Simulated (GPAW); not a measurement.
**HfS2 (P-3m1): refractive index against wavelength**

The refractive index of HfS2 (P-3m1) along x below the direct gap (1.96 eV on the mesh) is read from one computed spectrum, n = √(Re ε). x, y and z are the Cartesian axes of the input cell.

The structure is trigonal, space group P-3m1 (No. 164). Conventional cell: a = 3.640 Å, b = 3.640 Å, c = 6.056 Å, α = 90.00°, β = 90.00°, γ = 120.00°. Hf on site a has 6 S at 2.54 Å as nearest neighbours. S on site d is surrounded by 3 Hf at 2.54 Å.

Method: GPAW 26.7.0, PBE, RPA, k-mesh 10×10×5, local fields up to 60 eV, Lorentzian half width 0.1 eV.

Launch of the response step: `OMP_NUM_THREADS=1 python df.py`. The run took 87 s, its band step included, on 1 thread of Arm Neoverse V2 (shared host).

```
wavelength (nm)  photon energy E (eV)       n
           3000                 0.413  2.9698
           2000                 0.620  2.9955
           1550                 0.800  3.0283
           1310                 0.946       ?
           1064                 1.165  3.1341
```

In the single-oscillator model n² − 1 = E₀E_d/(E₀² − E²), so 1/(n² − 1) = E₀/E_d − E²/(E₀E_d) is linear in E².

Working, on the rows shown:

| x = E² (eV²) | y = 1/(n² − 1) |
| --- | --- |
| 0.170801 | 0.127882 |
| 0.384302 | 0.125423 |
| 0.639837 | 0.12239 |
| 1.35784 | 0.113345 |

Means: x̄ = 0.6382, ȳ = 0.12226. Σ(x − x̄)(y − ȳ) = -0.009846, Σ(x − x̄)² = 0.8008. Slope = -0.009846 / 0.8008 = -0.01229; intercept = ȳ − slope · x̄ = 0.13011. Turned back into n, the line misses the rows shown by at most 0.0017.

**Question.** Fill in the last column of the withheld row.

**Answer.** At x = 0.89576 the line gives y = 0.11909, that is 3.0654. The run gave 3.0634, so the interpolation is off by 0.002, 1.2 % of the range in the table.

Refitted with all rows, the slope is -0.01225 and the intercept 0.13011. These give E₀ = √(intercept/−slope) = 3.26 eV and E_d = E₀/intercept = 25.0 eV; E₀ is 1.7 times the direct gap. The electronic limit at long wavelengths, without lattice vibrations, is n = √(1 + 1/intercept) = 2.947. Excitons are left out; PBE gaps are as a rule too small. The values come from a sum over the points of one k-mesh and carry its error, which grows as the direct gap shrinks. This version of GPAW has incomplete matrix elements in the optical limit, which can lower ε − 1 by up to a tenth where first-row anions or d states rule. Spin-orbit coupling is left out.

[Logs are printed without paths, hosts, clocks, repeated set-up lines and the standing remarks that a program may print on its own settings, such as how far it seeks lower states.]
